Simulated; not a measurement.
# Charge state 0 of H_F in KF (Fm-3m), part 2 of 2

One charge state (0) of a hydrogen on a lattice site in KF (Fm-3m), run in a cell of 54 host atoms with 1 F taken out and 1 H put in.

Plane-wave PAW DFT, PBEsol and HSE06; relaxation and single points of a defect supercell.

So far: Set-up; Relaxing the atoms, PBEsol.

## 3. Relaxation, HSE06

Level of this step: plane-wave PAW DFT, HSE06; relaxation of all atoms of a supercell; PAW set soft_1.

A change of functional changes the forces, most of all where a carrier localises, so the structure is relaxed again under HSE06.

The sampling is now the zone centre alone.

Input file q0.hrelax/input.yaml:

```yaml
crystal:
  checkpoint: "../q0.relax.run"
  host: checkpoint
basis:
  ecutwfc: 420
  xc_grid: 2
hamiltonian:
  xc: hse06
  pseudopotentials: { kind: paw, paw: { folder: soft_1 } }
kpoints:
  mp_grid: { grid: [1, 1, 1] }
scf:
  occupations: { method: fixed }
  max_iter: 80
output:
  forces: true
  charged_corrections:
    epsilon: 2.02
    static_epsilon: 6.21
    defect_position: [0.5, 0.5, 0.5]
relax:
  f_tol: 0.03
  max_steps: 40
  escape_saddle: false
checkpoint:
  read: "../q0.relax.run"
  write: "../q0.hrelax.run"
  compress: false
  write_wavefunctions: true
  write_every: 100000
```

Command:

```
dft run input.yaml --threads 4 --pin off --max-ram 14131MiB --backend cpu --events-out ev --progress --plain --runs-dir out
```

Numbers of over 12 decimals in the logs are rounded to 6 here.

Log:

```text
[...]
Warning: checkpoint.read: hamiltonian.xc differs: saved pbesol, current hse06; the SCF iterates under this deck's functional from the saved state
crystal.checkpoint: the structure is that of <dir>, a `relax` run, at its step 4: its result, under pbesol at a charge of 0 e; 54 atoms read, 0 with a starting moment; this deck's functional is hse06; crystal.structure_sha256 for this input is
exact exchange: scf.exx.singularity resolves to wigner_seitz, which cuts the screened interaction at the faces of the exchange supercell's Wigner-Seitz cell, so that each pair interacts once, at the shortest of its separations (the periodic images that this [...]
[...]
davidson cushion auto → on  (no smearing: the cushion is to keep the highest requested band from converging to the state above it; pin scf.eigensolver.cushion to override)
Crystal: 54 atoms, lattice volume = 1009.949 Å³
Basis set: ecut = 420 eV, 19795 PW (Γ), exchange–correlation on 160×160×160 points (8 copies of the dense FFT grid, shifted against one another)
Bands: 267, of which v1, the nominal top of the filled ones, is band 213 counted from 1 (212 counted from 0)
Symmetry: 1 space group operations
[...]
k-points: 1
[...]
SCF iter   8: F=-62622.579635 eV  HF=-62622.579635 eV  |F-HF|=8.07e-9  |Δ(HF+E_count)|=   7.52e-8  Δρ=2.21e-6  dr2=2.45e-8  ethr=2.48e-11  ⟨swp⟩=6.0  Hψ=817  notcnv=0  defer=1
SCF 1 converged in 8 iterations: F = -62622.579635 eV  dr2 = 2.45e-8
[...]
Exchange kernel: α = 0.2500, screened, ω = 0.2079 Å⁻¹, Wigner–Seitz truncation, v(0) = 920.7640 eV·Å³, q-mesh 1×1×1, nearest image of the exchange supercell L = 11.26 Å, pair-density grid 45×45×45, without the augmentation charges, whose exchange is taken in [...]
Frozen-core exchange: fock
[...]
SCF iter   1: F=—  HF=-62641.783797 eV  |F-HF|=—  |Δ(HF+E_count)|=         —  Δρ=7.24e-3  dr2=6.73e-1  ethr=7.19e-5  ⟨swp⟩=5.0  Hψ=1455  notcnv=0
eigensolver tolerance schedule calibrated: the retry pair's looser diagonalisation under-reported the residual by θ = 0.50 (0.16/decade); [...]
SCF iter   2: F=—  HF=-62641.608179 eV  |F-HF|=—  |Δ(HF+E_count)|=   1.76e-1  Δρ=5.61e-3  dr2=1.12e-1  ethr=5.69e-5  ⟨swp⟩=4.0  Hψ=844  notcnv=0
[...]
SCF iter   7: F=-62641.659905 eV  HF=-62641.659910 eV  |F-HF|=5.59e-6  |Δ(HF+E_count)|=   7.56e-4  Δρ=3.88e-5  dr2=1.92e-5  ethr=3.99e-9  ⟨swp⟩=5.0  Hψ=1067  notcnv=0
SCF 2 stopped early in 7 iterations: F = -62641.659905 eV  dr2 = 1.92e-5
  Residual-converged pass: ⟨swp⟩=3.0  Hψ=650  notcnv=0  max |occ|·‖R‖ = 5.2e-6 eV (tolerance 6.7e-6 eV)  dr2=1.92e-5  dr2_onsite=1.02e-6  max |Δocc| = 0.0e0
hybrid outer 1: dexx = +1.012e-1 eV, tail = 1.74e-4 eV
SCF iter   1: F=—  HF=-62641.661261 eV  |F-HF|=—  |Δ(HF+E_count)|=         —  Δρ=8.82e-5  dr2=5.29e-5  ethr=2.05e-7  ⟨swp⟩=3.0  Hψ=668  notcnv=0
[...]
SCF iter   4: F=-62641.661247 eV  HF=-62641.661247 eV  |F-HF|=6.13e-8  |Δ(HF+E_count)|=   1.86e-8  Δρ=3.26e-6  dr2=6.65e-8  ethr=3.16e-11  ⟨swp⟩=4.0  Hψ=805  notcnv=0
SCF 3 converged in 4 iterations: F = -62641.661247 eV  dr2 = 6.65e-8
[...]
hybrid outer 2: dexx = +2.019e-6 eV, tail = 1.92e-7 eV, Δε = 1.81e-3 eV (about 6.54e-5 eV left of the loop's levels), ΔF = 1.42e-3 eV/Å (tail 2.80e-4)
relax step   1: F+E_penalty+E_count = -62641.66124797 eV  Δ(F+E_penalty+E_count) = +0.000e0 eV  max|allowed force component| = 3.587e-2 eV/Å  Δτ_max = 0.0000 Å  (19 SCF iters, accepted)
[...]
relax step   2: F+E_penalty+E_count = -62641.66028280 eV  Δ(F+E_penalty+E_count) = +9.652e-4 eV  max|allowed force component| = 4.517e-2 eV/Å  Δτ_max = 0.0253 Å  (12 SCF iters, rejected (line search))
[...]
relax step   3: F+E_penalty+E_count = -62641.66253061 eV  Δ(F+E_penalty+E_count) = -1.283e-3 eV  max|allowed force component| = 1.807e-3 eV/Å  Δτ_max = 0.0108 Å  (10 SCF iters, accepted)
hybrid SCF converged: 2 outer / 10 inner (+0 warm-up), last move |dexx| = 1.78e-6 eV, tail = 4.20e-8 eV
Stability not checked: this state was not tested for a lower state beside it, because the functional holds exact exchange (a hybrid, or Hartree-Fock), whose exchange loop this test does not read (fock_operator; see scf.lower_state_search)
Free energy (F): -62641.662531 eV
[...]
Internal energy: -62641.662531 eV  (E = F + TS)
E sigma→0 (E₀):  -62641.662531 eV
Fermi energy:    2.989732 eV
[...]
--- Forces (eV/Å), atoms counted from 1 ---
  atom   1  K      0.00031691    -0.00015880     0.00033414
  atom   2  F      0.00029576     0.00018356     0.00053836
  [... 13 atoms left out ...]
  atom  16  F      0.00029976    -0.00013374     0.00048208
  [... 7 atoms left out ...]
  atom  24  F      0.00006757     0.00000213    -0.00025845
  [... 3 atoms left out ...]
  atom  28  H      0.00056899    -0.00024222     0.00001004
  atom  29  K      0.00001943     0.00000875     0.00183643
  atom  30  F      0.00015452     0.00010315    -0.00009358
  [... 2 atoms left out ...]
  atom  33  K     -0.00021258     0.00106861    -0.00001688
  [... 1 atom left out ...]
  atom  35  K     -0.00166664     0.00012607     0.00005430
  [... 9 atoms left out ...]
  atom  45  K      0.00119336     0.00020262     0.00004103
  [... 1 atom left out ...]
  atom  47  K      0.00001292    -0.00167491     0.00016436
  [... 3 atoms left out ...]
  atom  51  K      0.00030341    -0.00020823    -0.00147104
  [... 3 atoms left out ...]
  max |Σ_I F_I| component: 1.60e-3 eV/Å
--- Band table (eV) ---
[...]
guard bands above this table: 25 of the run's 267 bands. The solve was not asked for them (output.publish_guard_bands: true or output.eigenvalues: true publishes all)
--- Relaxed structure (3 steps of the walk, 2 accepted, 0 SCFs on fresh bases) ---
  F+E_penalty+E_count = -62641.66253061 eV   max|allowed force component| = 1.807e-3 eV/Å
  atoms:
    - { symbol: K, position: [0.000330, -6.166683619561548e-5, -0.000215] }
    - { symbol: F, position: [0.166934, 0.166620, 0.166344] }
    [... 13 atoms left out ...]
    - { symbol: F, position: [0.166478, 0.833839, 0.499734] }
    [... 7 atoms left out ...]
    - { symbol: F, position: [0.500321, 0.166110, 0.833599] }
    [... 3 atoms left out ...]
    - { symbol: H, position: [0.500358, 0.499925, 0.499754] }
    - { symbol: K, position: [0.331416, 0.331080, 0.668650] }
    - { symbol: F, position: [0.500311, 0.499987, 0.833574] }
    [... 2 atoms left out ...]
    - { symbol: K, position: [0.331468, 0.668834, 0.330888] }
    [... 1 atom left out ...]
    - { symbol: K, position: [0.331431, 0.668870, 0.668617] }
    [... 9 atoms left out ...]
    - { symbol: K, position: [0.669197, 0.331110, 0.330855] }
    [... 1 atom left out ...]
    - { symbol: K, position: [0.669212, 0.331070, 0.668650] }
    [... 3 atoms left out ...]
    - { symbol: K, position: [0.669217, 0.668845, 0.330866] }
    [... 3 atoms left out ...]
```

Elapsed: 4.4 min, on 4 threads of Arm Neoverse V1, shared host; peak memory 2 GiB.

The steps of the relaxation:

| step | energy less that of the first step (eV) | largest force component (eV/Å) |
| --- | --- | --- |
| 1 | 0.0000 | 0.0359 |
| 2 | 0.0010 | 0.0452 |
| 3 | -0.0013 | 0.0018 |

Relaxation step 2 was tried and not accepted.

The atoms that moved most (Å):

| atom | dx | dy | dz | length |
| --- | --- | --- | --- | --- |
| K29 | -0.001 | 0.000 | 0.011 | 0.011 |
| K35 | -0.009 | 0.001 | 0.001 | 0.010 |
| K47 | 0.000 | -0.009 | 0.003 | 0.009 |
| K51 | 0.002 | -0.003 | -0.007 | 0.007 |
| F42 | 0.001 | -0.007 | 0.000 | 0.007 |
| F26 | 0.005 | 0.002 | 0.002 | 0.006 |
| F6 | -0.002 | -0.001 | 0.005 | 0.006 |
| H28 | 0.005 | -0.003 | 0.000 | 0.006 |

The largest force component ends at 0.0018 eV/Å, within the tolerance of 0.03 eV/Å. The energy fell by 0.00 eV.

Neighbours of H28 at the end:

| atom | distance (Å) |
| --- | --- |
| K45 | 2.689 |
| K47 | 2.690 |
| K33 | 2.690 |
| K51 | 2.690 |
| K29 | 2.690 |
| K35 | 2.690 |
| F40 | 3.759 |
| F22 | 3.759 |
| F30 | 3.759 |
| F24 | 3.760 |
| F46 | 3.760 |
| F44 | 3.760 |
| F10 | 3.760 |
| F32 | 3.760 |
| F12 | 3.760 |
| F26 | 3.760 |

## 4. Single point

The energy is taken again at one point at (¼, ¼, ¼), on the same structure. This run also reports how far each state near the gap is spread.

The sampling is now one point at (¼, ¼, ¼).

Input file q0.hybq/input.yaml:

```yaml
crystal:
  checkpoint: "../q0.hrelax.run"
  host: checkpoint
basis:
  ecutwfc: 420
  xc_grid: 2
hamiltonian:
  xc: hse06
  pseudopotentials: { kind: paw, paw: { folder: soft_1 } }
kpoints:
  mp_grid: { grid: [1, 1, 1], shift: [0.25, 0.25, 0.25] }
scf:
  occupations: { method: fixed }
  max_iter: 80
output:
  forces: true
  charged_corrections:
    epsilon: 2.02
    static_epsilon: 6.21
    defect_position: [0.5, 0.5, 0.5]
  eigenvalues: true
  eigenstates: { localisation: true }
  populations: true
checkpoint:
  read: "../q0.hrelax.run"
  write: "../q0.hybq.run"
  compress: false
  write_wavefunctions: false
  write_every: 100000
```

Log:

```text
[...]
Warning: kpoints.mp_grid.shift: disabling space-group detection — at a shift other than 0 and half a step a hybrid functional's run that is held to the crystal's symmetry can end above its lowest state, and by default nothing tells of it, so the full k-mesh [...]
[...]
Crystal: 54 atoms, lattice volume = 1009.949 Å³
Basis set: ecut = 420 eV, 19795 PW (Γ), exchange–correlation on 160×160×160 points (8 copies of the dense FFT grid, shifted against one another)
Bands: 267, of which v1, the nominal top of the filled ones, is band 213 counted from 1 (212 counted from 0)
Symmetry: 1 space group operations
k-points: 1
[...]
Stability of the state it starts from, as read at its close in the unpolarized treatment: not read, because the functional holds exact exchange (a hybrid, or Hartree-Fock), whose exchange loop this test does not read (fock_operator)
[...]
atom  33  K     -0.00054196     0.00287291    -0.00022058
  [... 1 atom left out ...]
  atom  35  K     -0.00351017     0.00034015     0.00028378
  [... 9 atoms left out ...]
  atom  45  K      0.00305375     0.00001314    -0.00007093
  [... 1 atom left out ...]
  atom  47  K      0.00017332    -0.00349357     0.00038417
  [... 3 atoms left out ...]
  atom  51  K      0.00052224     0.00001336    -0.00332788
  [... 3 atoms left out ...]
  max |Σ_I F_I| component: 3.66e-5 eV/Å
--- Band table (eV) ---
[...]
--- Löwdin populations: 54 sites ---
  site symbol       q [e]
     0      K      8.1282
     1      F      7.8044
  [... 7 atoms left out ...]
     9      F      7.8049
  [... 1 atom left out ...]
    11      F      7.8048
  [... 3 atoms left out ...]
    15      F      7.8048
  [... 11 atoms left out ...]
    27      H      1.6196
    28      K      8.1604
  [... 3 atoms left out ...]
    32      K      8.1604
  [... 1 atom left out ...]
    34      K      8.1604
  [... 9 atoms left out ...]
    44      K      8.1604
  [... 1 atom left out ...]
    46      K      8.1604
  [... 3 atoms left out ...]
    50      K      8.1604
  [... 3 atoms left out ...]
  spilling = 0.004282 (of n_electrons = 426.000000)
[key lines of the parts left out:]
Free energy (F): -62641.664684 eV
Fermi energy:    3.000465 eV
```

Run time: 4.3 min. Hardware: 4 threads; peak memory 2.6 GiB.

Under HSE06 at one point at (¼, ¼, ¼) the largest force component on this structure is 0.00 eV/Å.

States next to the filling edge at the first k-point, on the run's own zero (eigenstates.tsv). The participation number counts the atoms that a state is spread over, of 54; bands count from 0.

| spin | band | energy (eV) | occupation | participation | largest share on | share |
| --- | --- | --- | --- | --- | --- | --- |
| both | 207 | -0.135 | 2.00 | 19.2 | F54 | 0.08 |
| both | 208 | -0.135 | 2.00 | 19.1 | F54 | 0.08 |
| both | 209 | -0.133 | 2.00 | 22.2 | F8 | 0.06 |
| both | 210 | -0.098 | 2.00 | 23.8 | F54 | 0.06 |
| both | 211 | -0.098 | 2.00 | 23.8 | F54 | 0.06 |
| both | 212 | 3.001 | 2.00 | 1.4 | H28 | 0.83 |
| both | 213 | 8.547 | 0.00 | 53.1 | F4 | 0.02 |
| both | 214 | 9.738 | 0.00 | 48.7 | H28 | 0.05 |
| both | 215 | 10.081 | 0.00 | 19.9 | H28 | 0.15 |
| both | 216 | 10.081 | 0.00 | 19.9 | H28 | 0.15 |
| both | 217 | 10.405 | 0.00 | 33.6 | H28 | 0.09 |

Under HSE06 at one point at (¼, ¼, ¼), the highest filled state is spread over 1 of 54 atoms, and the lowest empty one, 5.55 eV above it, is spread over 53 of 54 atoms.

Löwdin populations of the atoms near the centre, and their excess over far atoms of the same element, which can also hold differences between inequivalent host sites (the log counts sites from 0):

| atom | distance from the centre (Å) | electrons | excess |
| --- | --- | --- | --- |
| H28 | 0.00 | 1.620 | - |
| K35 | 2.69 | 8.160 | 0.033 |
| K29 | 2.69 | 8.160 | 0.033 |
| K33 | 2.69 | 8.160 | 0.033 |
| K47 | 2.69 | 8.160 | 0.033 |
| K45 | 2.69 | 8.160 | 0.033 |
| K51 | 2.69 | 8.160 | 0.033 |
| F12 | 3.76 | 7.805 | 0.000 |

## 5. A variation

The same structure is run with another model, to see what that does to the forces and levels; the change is named below.

Input file q0.relax.try0/input.yaml:

```yaml
crystal:
  lattice:
    - [0.0, 7.9632402, 7.9632402]
    - [7.9632402, 0.0, 7.9632402]
    - [7.9632402, 7.9632402, 0.0]
  atoms:
    - { symbol: K, position: [0.000307, -0.000404, 1.4e-05] }
    - { symbol: F, position: [0.167047, 0.166934, 0.166114] }
[... 9 atom lines left out ...]
    - { symbol: F, position: [0.166312, 0.50005, 0.83368] }
[... 3 atom lines left out ...]
    - { symbol: F, position: [0.166661, 0.834014, 0.499552] }
[... 5 atom lines left out ...]
    - { symbol: F, position: [0.500296, 0.166253, 0.49961] }
[... 1 atom line left out ...]
    - { symbol: F, position: [0.50033, 0.166082, 0.833423] }
[... 3 atom lines left out ...]
    - { symbol: H, position: [0.500846, 0.499441, 0.499596] }
    - { symbol: K, position: [0.330691, 0.330453, 0.669398] }
    - { symbol: F, position: [0.500113, 0.499996, 0.833357] }
[... 2 atom lines left out ...]
    - { symbol: K, position: [0.331247, 0.669247, 0.330672] }
[... 1 atom line left out ...]
    - { symbol: K, position: [0.330698, 0.669501, 0.669165] }
[... 9 atom lines left out ...]
    - { symbol: K, position: [0.669416, 0.330867, 0.330414] }
[... 1 atom line left out ...]
    - { symbol: K, position: [0.669588, 0.330361, 0.66936] }
[... 3 atom lines left out ...]
    - { symbol: K, position: [0.669923, 0.668966, 0.330543] }
[... 2 atom lines left out ...]
    - { symbol: F, position: [0.833587, 0.833257, 0.833174] }
  host:
    repeats: [3, 3, 3]
    atoms:
      - { symbol: K, position: [0.0, 0.0, 0.0] }
      - { symbol: F, position: [0.5, 0.5, 0.5] }
basis:
  ecutwfc: 420
  xc_grid: 2
hamiltonian:
  xc: pbesol
  dispersion: d3bj
  pseudopotentials: { kind: paw, paw: { folder: soft_1 }, xc_functional: pbe }
kpoints:
  mp_grid: { grid: [1, 1, 1], shift: [0.25, 0.25, 0.25] }
scf:
  occupations: { method: fermi_dirac, width: 0.001 }
  max_iter: 80
output:
  forces: true
  charged_corrections:
    epsilon: 2.02
    static_epsilon: 6.21
    defect_position: [0.5, 0.5, 0.5]
  eigenvalues: true
```

Log:

```text
[...]
Crystal: 54 atoms, lattice volume = 1009.949 Å³
Basis set: ecut = 420 eV, 19795 PW (Γ), exchange–correlation on 160×160×160 points (8 copies of the dense FFT grid, shifted against one another)
Bands: 267, of which v1, the nominal top of the filled ones, is band 213 counted from 1 (212 counted from 0)
Symmetry: 1 space group operations
[...]
k-points: 1
[...]
SCF iter   1: F=—  HF=-61935.370435 eV  |F-HF|=—  |Δ(HF+E_count)|=         —  Δρ=2.21e-1  dr2=4.38e2  ethr=3.10e-3  ⟨swp⟩=7.0  Hψ=1111  notcnv=0  defer=37
[...]
SCF iter   5: F=—  HF=-61837.814349 eV  |F-HF|=—  |Δ(HF+E_count)|=   2.19e-2  Δρ=2.52e-3  dr2=4.61e-2  ethr=4.75e-5  ⟨swp⟩=4.0  Hψ=461  notcnv=0  defer=29
automatic band count: iteration 5 solves 246 bands in place of 267: the levels show a gap, and the empty bands left out lie too high to hold charge; the band table lists the bands solved (type scf.n_extra_bands for more)
SCF iter   6: F=—  HF=-61837.814112 eV  |F-HF|=—  |Δ(HF+E_count)|=   2.37e-4  Δρ=6.28e-4  dr2=4.95e-3  ethr=1.08e-5  ⟨swp⟩=2.0  Hψ=467  notcnv=0  defer=29
[...]
SCF iter  11: F=-61837.818379 eV  HF=-61837.818379 eV  |F-HF|=9.16e-9  |Δ(HF+E_count)|=   4.43e-8  Δρ=1.72e-6  dr2=3.49e-8  ethr=2.35e-11  ⟨swp⟩=13.0  Hψ=1140  notcnv=0
SCF 1 converged in 11 iterations: F = -61837.818379 eV  dr2 = 3.49e-8
[...]
SCF converged after 11 iterations
Free energy (F): -61837.818379 eV
[...]
Internal energy: -61837.818379 eV  (E = F + TS)
E sigma→0 (E₀):  -61837.818379 eV
Fermi energy:    5.831546 eV
[...]
--- Forces (eV/Å), atoms counted from 1 ---
  atom   1  K      0.00612486     0.00405733     0.00561169
  atom   2  F     -0.00126969    -0.00061072    -0.00635318
  [... 13 atoms left out ...]
  atom  16  F      0.00310465    -0.00044351    -0.00604044
  [... 7 atoms left out ...]
  atom  24  F      0.00147696     0.00540125    -0.00368945
  [... 3 atoms left out ...]
  atom  28  H      0.00919081    -0.00270235    -0.00188063
  atom  29  K     -0.00159759    -0.00428110     0.00650401
  atom  30  F      0.00360252     0.00663938     0.00456114
  [... 2 atoms left out ...]
  atom  33  K     -0.00738713    -0.00553034    -0.00422189
  [... 1 atom left out ...]
  atom  35  K     -0.00938917     0.00262822     0.00533494
  [... 9 atoms left out ...]
  atom  45  K     -0.00693493     0.00414459     0.00015092
  [... 1 atom left out ...]
  atom  47  K      0.00005387    -0.00072547     0.00573529
  [... 3 atoms left out ...]
  atom  51  K      0.00788233    -0.00645973     0.00061456
  [... 3 atoms left out ...]
  max |Σ_I F_I| component: 2.07e-6 eV/Å
--- Band table (eV) ---
[...]
```

Run time: 21 s. Hardware: 4 threads; peak memory 1.7 GiB; 78 s of CPU time.

The change under test: hamiltonian.dispersion = "d3bj", scf.occupations.method = "fermi_dirac" (was "fixed") and scf.occupations.width = 0.001. Keys that steer the run, such as step limits, occupations and the start, can differ too, as the input shows.

With another functional, other potentials or another cell content the total energies don't compare. The largest force component is 0.014 eV/Å, against 0.014 at the end of the first run.

From the caveats of place-levels on the HSE06 run of this state at one point at (¼, ¼, ¼), each cut to its opening words:

- charge 0: its alignment with the host at atomic sites is doubtful: the cell is too small to show whether the defect's potential has decayed: take a larger one

## 6. What came out

| Property | Result |
| --- | --- |
| charge | 0 |
| total moment | none, the run has no spin polarisation |
| energy gained in the first finished relaxation of this state as set up | 0.20 eV, from the randomly displaced start |
| largest displacement from the ideal sites (HSE06) | 0.04 Å, counted against the far atoms |
| neighbours of H28 (HSE06) | K 2.69, K 2.69, K 2.69, K 2.69, K 2.69, K 2.69 Å |
| move of H28 off its site | 0.00 Å |
| highest filled state at the first k-point | spread over 1 of 54 atoms |
| lowest empty state at the first k-point | 5.55 eV above it, spread over 53 of 54 atoms |

What this shows: At charge 0 the cell relaxes by 0.20 eV from its start (a figure that depends in part on that start) in its first finished relaxation; after the last one (HSE06) atoms stand up to 0.04 Å from the ideal sites; at the first k-point the highest filled state is spread over 1 of 54 atoms and the lowest empty one lies 5.55 eV above it. place-levels (HSE06) holds charge 0 at 0 μB, and puts (+1/0) at 2.71 eV and (0/−1) at 8.35 eV (with band filling) above the valence top, with a gap of 8.29 eV. The energy fell by 0.200 eV from the randomly displaced start; against the sites as typed, K29 ends farthest off, by 0.05 Å, once the mean shift is taken out. Under HSE06, first to last step the energy falls by 0.001 eV; the largest move, 0.011 Å, is that of K29. Limits: one k-point off the zone centre stands for the whole zone.

[Logs are printed without paths, hosts, clocks, repeated set-up lines and the standing remarks that a program may print on its own settings, such as how far it seeks lower states.]

[Hosts, paths, dates, database ids (printed as entryN), source tags and the programs' standing remarks are cut or masked in the printed files.]

[A defect's name tells the site on which it was built; relaxed atoms can leave that site.]

[For some hosts the program warned that the k-mesh of the response run may be too coarse for force constants and the static dielectric constant; such warnings are not shown here.]
